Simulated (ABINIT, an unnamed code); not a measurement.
# How the form of the self-energy moves the gap of RbH (Fm-3m), part 2 of 2

How much does the gap of RbH (Fm-3m) depend on the approximation to the self-energy?

ABINIT 10.8.3.22 (patched build); LDA and many-body steps on it, plane waves. Known limits of the many-body steps: not at the basis limit; no spin-orbit coupling.

So far. Step 5 (G0W0, Hybertsen-Louie plasmon pole): Against G0W0 in ABINIT (4×4×4 mesh, 55 bands, screening to 114.3 eV, Godby-Needs plasmon pole), the gap moves by +0.218 eV. Step 6 (G0W0, Engel-Farid plasmon pole): Against G0W0 in ABINIT (4×4×4 mesh, 55 bands, screening to 114.3 eV, Godby-Needs plasmon pole), the gap moves by −0.103 eV.

The database entry behind the starting cell differs from later determinations by our own check (0.1 to 0.3 % short, probably kX units), so it need not match the best structure at ambient conditions.

## 7. One-shot COHSEX

This step: one-shot COHSEX on LDA, plane waves, norm-conserving pseudopotentials.

File run.abi:

```
acell 3*1.0 Angstrom
rprim 
  -0.000000000000 3.018500000000 3.018500000000
  3.018500000000 -0.000000000000 3.018500000000
  3.018500000000 3.018500000000 0.000000000000
ntypat 2
znucl 37 1
natom 2
typat 1 2
xred 
  0.000000000000 0.000000000000 0.000000000000
  0.500000000000 0.500000000000 0.500000000000
pp_dirpath "pseudos"
pseudos "Rb.upf, H.upf"
ecut 31
ngkpt 4 4 4
nshiftk 1
shiftk 0 0 0
kptopt 1
chksymbreak 0
istwfk *1
occopt 1
irdwfk 1
optdriver 4
nband 55
gwcalctyp 7
ecutsigx 31
symsigma 1
nkptgw 2
kptgw 
  0.5000000000 0.0000000000 0.0000000000
  0.0000000000 0.0000000000 0.0000000000
bdgw 
  3 8
  2 9
ecuteps 4.2
irdscr 1
indata_prefix "in"
outdata_prefix "out"
tmpdata_prefix "tmp"
```

On the command line:

```console
$ abinit run.abi > log
```

Numbers of over 12 decimals in the logs are rounded to 6 here.

The program printed:

```text
.Version 10.8.3.22 of ABINIT. v10.8.2 released Aug 2026.

 Symmetries : space group Fm -3 m (#225); Bravais cF (face-center cubic)
[... echo of the input left out ...]
== DATASET  1 ==================================================================
-   mpi_nproc: 1, omp_nthreads: -1 (-1 if OMP is not activated)

--- !DatasetInfo
iteration_state: {dtset: 1, }
dimensions: {natom: 2, nkpt: 8, mband: 55, nsppol: 1, nspinor: 1, nspden: 1, mpw: 3119, }
cutoff_energies: {ecut:  31.0, pawecutdg:  -1.0, }
[...]
Band     E0 <VxcDFT>   SigX SigC(E0)      Z dSigC/dE  Sig(E)    E-E0       E
[...]
8   6.044  -8.470  -3.307  -4.389   1.000   0.000  -7.696   0.774   6.818
        9   6.044  -8.470  -3.307  -4.389   1.000   0.000  -7.696   0.774   6.818

== END DATASET(S) ==============================================================
================================================================================

 -outvars: echo values of variables after computation  --------
           etotal      0.0000000000E+00
            nband          55
             nkpt           8
          spgroup         225
 [... the other variables as echoed above ...]

 Calculation completed.
```

This step gave:

* quasiparticle gap on the points computed: 6.213 eV
* starting gap on the mesh: 2.536 eV
* k of the valence top: 0.5, 0, 0
* k of the conduction bottom: 0.5, 0, 0
* least direct quasiparticle gap on the computed points: 6.213 eV

Against G0W0 in ABINIT (4×4×4 mesh, 55 bands, screening to 114.3 eV, Godby-Needs plasmon pole), the gap moves by +1.195 eV.

## 8. One-shot Hartree-Fock

This step: one-shot Hartree-Fock on LDA, plane waves, norm-conserving pseudopotentials.

run.abi, as its differences from that of step 7:

```diff
@@ -24,4 +24,4 @@
 optdriver 4
-nband 55
-gwcalctyp 7
+nband 9
+gwcalctyp 5
 ecutsigx 31
@@ -35,4 +35,3 @@
   2 9
-ecuteps 4.2
-irdscr 1
+ixc_sigma 40
 indata_prefix "in"
```

On the command line:

```console
$ abinit run.abi > log
```

The program printed:

```text
.Version 10.8.3.22 of ABINIT. v10.8.2 released Aug 2026.

 Symmetries : space group Fm -3 m (#225); Bravais cF (face-center cubic)
[... echo of the input left out ...]
== DATASET  1 ==================================================================
-   mpi_nproc: 1, omp_nthreads: -1 (-1 if OMP is not activated)

--- !DatasetInfo
iteration_state: {dtset: 1, }
dimensions: {natom: 2, nkpt: 8, mband: 9, nsppol: 1, nspinor: 1, nspden: 1, mpw: 3119, }
cutoff_energies: {ecut:  31.0, pawecutdg:  -1.0, }
[...]
Band     E0 <VxcDFT>   SigX SigC(E0)      Z dSigC/dE  Sig(E)    E-E0       E
[...]
8   6.044  -8.470  -3.307   0.000   1.000   0.000  -3.307   5.163  11.207
        9   6.044  -8.470  -3.307   0.000   1.000   0.000  -3.307   5.163  11.207

== END DATASET(S) ==============================================================
================================================================================

 -outvars: echo values of variables after computation  --------
           etotal      0.0000000000E+00
            nband           9
             nkpt           8
          spgroup         225
 [... the other variables as echoed above ...]

 Calculation completed.
```

Numbers from this step:

```yaml
quasiparticle_gap_on_the_points_computed: 9.996 eV
starting_gap_on_the_mesh: 2.536 eV
k_of_the_valence_top: 0.5, 0, 0
k_of_the_conduction_bottom: 0.5, 0, 0
least_direct_quasiparticle_gap_on_the_computed_points: 9.996 eV
```

Against G0W0 in ABINIT (4×4×4 mesh, 55 bands, screening to 114.3 eV, Godby-Needs plasmon pole), the gap moves by +4.978 eV.

## 9. Screening, 4×4×4 mesh, 55 bands, screening to 114.3 eV

This step: RPA screening on LDA, plane waves, norm-conserving pseudopotentials.

run.abi, as its differences from that of step 8:

```diff
@@ -23,15 +23,14 @@
 irdwfk 1
-optdriver 4
-nband 9
-gwcalctyp 5
-ecutsigx 31
-symsigma 1
-nkptgw 2
-kptgw 
-  0.5000000000 0.0000000000 0.0000000000
-  0.0000000000 0.0000000000 0.0000000000
-bdgw 
-  3 8
-  2 9
-ixc_sigma 40
+optdriver 3
+nband 55
+ecuteps 4.2
+inclvkb 2
+awtr 1
+symchi 1
+gwcalctyp 2
+nfreqre 16
+freqremax 40 eV
+nfreqim 8
+spmeth 1
+nomegasf 120
 indata_prefix "in"
```

On the command line:

```console
$ abinit run.abi > log
```

The program printed:

```text
.Version 10.8.3.22 of ABINIT. v10.8.2 released Aug 2026.

 Symmetries : space group Fm -3 m (#225); Bravais cF (face-center cubic)
[... echo of the input left out ...]
== DATASET  1 ==================================================================
-   mpi_nproc: 1, omp_nthreads: -1 (-1 if OMP is not activated)

--- !DatasetInfo
iteration_state: {dtset: 1, }
dimensions: {natom: 2, nkpt: 8, mband: 55, nsppol: 1, nspinor: 1, nspden: 1, mpw: 3119, }
cutoff_energies: {ecut:  31.0, pawecutdg:  -1.0, }
electrons: {nelect:   1.00000000E+01, charge:   0.00000000E+00, occopt:   1.00000000E+00, tsmear:   1.00000000E-02, }

 SCREENING: Calculation of the susceptibility and dielectric matrices

 Based on a program developped by R.W. Godby, V. Olevano, G. Onida, and L. Reining.
 Incorporated in ABINIT by V. Olevano, G.-M. Rignanese, and M. Torrent.
.Using double precision arithmetic ; gwpc =  8

[... cell and pseudopotentials left out ...]
--------------------------------------------------------------------------------

 ==== K-mesh for the wavefunctions ====
 Number of points in the irreducible wedge :     8
[... list of points left out ...]
 Together with 48 symmetry operations and time-reversal symmetry
 yields    64 points in the full Brillouin Zone.

 ==== Q-mesh for the screening function ====
 Number of points in the irreducible wedge :     8
[... list of points left out ...]
 Together with 48 symmetry operations and time-reversal symmetry
 yields    64 points in the full Brillouin Zone.

 setmesh: FFT mesh size selected  =    27x   27x   27
          total number of points  =        19683

 vcoul_init : cutoff-mode = AUXILIARY_FUNCTION
 q-points for optical limit:   1
     1)      0.000010    0.000020    0.000030

- screening: taking advantage of time-reversal symmetry
- Maximum band index for partially occupied states nbvw = 5
- Remaining bands to be divided among processors   nbcw = 50
- Number of bands treated by each node ~50

 Number of electrons calculated from density =   10.0000; Expected =   10.0000
 average of density, n =  0.026940
 r_s =    2.0694
 omega_plasma =   15.8327 [eV]

 calculating chi0 at frequencies [eV] :
  1    0.000000E+00    0.000000E+00
  2    2.666667E+00    0.000000E+00
  3    5.333333E+00    0.000000E+00
[...]
23    0.000000E+00    4.032318E+01
 24    0.000000E+00    5.677548E+01

--------------------------------------------------------------------------------
  q-point number  1        q = ( 0.000000, 0.000000, 0.000000) [r.l.u.]
--------------------------------------------------------------------------------
[... chi0 elements left out ...]
  [... further frequencies ...]

 No. of calculated frequencies >  15, stop printing
 For q-point:  0.000010 0.000020 0.000030
  dielectric constant =   2.9108
  dielectric constant without local fields =   3.3318

  Average fulfillment of the sum rule on Im[epsilon] for q-point    1 :     75.63  [%]
[... wings left out ...]
  q-point number  2        q = ( 0.250000, 0.000000, 0.000000) [r.l.u.]
--------------------------------------------------------------------------------
[... chi0 elements left out ...]
  [... further frequencies ...]

 No. of calculated frequencies >  15, stop printing
  Average fulfillment of the sum rule on Im[epsilon] for q-point    2 :     89.62  [%]

 [... 6 further q-points ...]
```

Numbers from this step:

* ε∞ with local fields, on this mesh, along the program's q direction: 2.911
* the same without local fields: 3.332
* plasma frequency: 15.83 eV
* plane waves in the screening matrix: 169

## 10. G0W0, contour deformation

This step: G0W0 on LDA, plane waves, norm-conserving pseudopotentials.

run.abi, as its differences from that of step 9:

```diff
@@ -23,14 +23,16 @@
 irdwfk 1
-optdriver 3
+optdriver 4
 nband 55
+gwcalctyp 2
+ecutsigx 31
+symsigma 1
+nkptgw 2
+kptgw 
+  0.5000000000 0.0000000000 0.0000000000
+  0.0000000000 0.0000000000 0.0000000000
+bdgw 
+  3 8
+  2 9
 ecuteps 4.2
-inclvkb 2
-awtr 1
-symchi 1
-gwcalctyp 2
-nfreqre 16
-freqremax 40 eV
-nfreqim 8
-spmeth 1
-nomegasf 120
+irdscr 1
 indata_prefix "in"
```

On the command line:

```console
$ abinit run.abi > log
```

The program printed:

```text
.Version 10.8.3.22 of ABINIT. v10.8.2 released Aug 2026.

 Symmetries : space group Fm -3 m (#225); Bravais cF (face-center cubic)
[... echo of the input left out ...]
== DATASET  1 ==================================================================
-   mpi_nproc: 1, omp_nthreads: -1 (-1 if OMP is not activated)

--- !DatasetInfo
iteration_state: {dtset: 1, }
dimensions: {natom: 2, nkpt: 8, mband: 55, nsppol: 1, nspinor: 1, nspden: 1, mpw: 3119, }
cutoff_energies: {ecut:  31.0, pawecutdg:  -1.0, }
[...]
Band     E0 <VxcDFT>   SigX SigC(E0)      Z dSigC/dE  Sig(E)    E-E0       E
[...]
9   6.044  -8.470  -3.307  -3.327   0.764  -0.310  -7.068   1.402   7.446
        9   0.000   0.000   0.000  -0.009   0.000   0.000  -0.007  -0.007  -0.007

== END DATASET(S) ==============================================================
================================================================================

 -outvars: echo values of variables after computation  --------
           etotal      0.0000000000E+00
            nband          55
             nkpt           8
          spgroup         225
 [... the other variables as echoed above ...]

 Calculation completed.
```

Numbers from this step:

| Quantity | Value |
| --- | --- |
| G0W0 gap on the points computed | 4.772 eV |
| starting gap on the mesh | 2.536 eV |
| k of the valence top | 0.5, 0, 0 |
| k of the conduction bottom | 0.5, 0, 0 |
| least direct G0W0 gap on the computed points | 4.772 eV |

Against G0W0 in ABINIT (4×4×4 mesh, 55 bands, screening to 114.3 eV, Godby-Needs plasmon pole), the gap moves by −0.246 eV.

## 11. Side by side

```
                               run   mesh  bands  screening cutoff (eV)  DFT gap (eV)  gap on the mesh (eV)  direct (eV)  ε∞ used
    G0W0, Godby-Needs plasmon pole  4×4×4     55                  114.3         2.536                 5.018        5.018     2.90
G0W0, Hybertsen-Louie plasmon pole  4×4×4     55                  114.3         2.536                 5.236        5.236     2.90
    G0W0, Engel-Farid plasmon pole  4×4×4     55                  114.3         2.536                 4.915        4.915     2.90
                   one-shot COHSEX  4×4×4     55                  114.3         2.536                 6.213        6.213     2.90
             one-shot Hartree-Fock  4×4×4      -                      -         2.536                 9.996        9.996        -
         G0W0, contour deformation  4×4×4     55                  114.3         2.536                 4.772        4.772     2.91
```

## 12. What came out

```yaml
g0w0_godby_needs_plasmon_pole: 5.018 eV
g0w0_hybertsen_louie_plasmon_pole: 5.236 eV
g0w0_engel_farid_plasmon_pole: 4.915 eV
one_shot_cohsex: 6.213 eV
one_shot_hartree_fock: 9.996 eV
g0w0_contour_deformation: 4.772 eV
known_limits: not at the basis limit; no spin-orbit coupling
```

What this shows: G0W0, Hybertsen-Louie plasmon pole: +0.218 eV against G0W0, Godby-Needs plasmon pole. G0W0, Engel-Farid plasmon pole: −0.103 eV against G0W0, Godby-Needs plasmon pole. One-shot COHSEX: +1.195 eV against G0W0, Godby-Needs plasmon pole. One-shot Hartree-Fock: +4.978 eV against G0W0, Godby-Needs plasmon pole. G0W0, contour deformation: −0.246 eV against G0W0, Godby-Needs plasmon pole. Bare exchange alone opens the gap to 10.00 eV; against G0W0, correlation takes back 4.98 eV. Static COHSEX lies above G0W0: it lacks the factor Z and overstates the Coulomb hole of the filled states. Bands and cutoff are finite, so the gap is not at the basis limit. The miss can reach some tenths of an eV and take either sign; the mesh is an error of its own. In the G0W0 runs levels were corrected at 2 k points alone, so a gap called «on the mesh» is the least over those, and an edge elsewhere would be missed. The many-body steps are scalar-relativistic: spin-orbit coupling is not in them.

[Paths, hosts, dates, memory and timing lines, banners, echoed tables and standing remarks are left out of the program output.]

[Logs are printed without paths, hosts, clocks, repeated set-up lines and the standing remarks that a program may print on its own settings, such as how far it seeks lower states.]

[Runs of the session that timed out or met a known fault of the program may be left out.]

[Hosts, paths, dates, database ids (printed as entryN), source tags and the programs' standing remarks are cut or masked in the printed files.]

[G0W0 gaps are taken among the corrected bands and points alone; a level outside them can change the order at an edge.]

[Where the unnamed code stands beside ABINIT at settings called matched, ABINIT's density can come from a denser mesh and the files from another edition; pairs whose starting gaps differed by over 0.03 eV were left out, so agreement reads better than it is.]
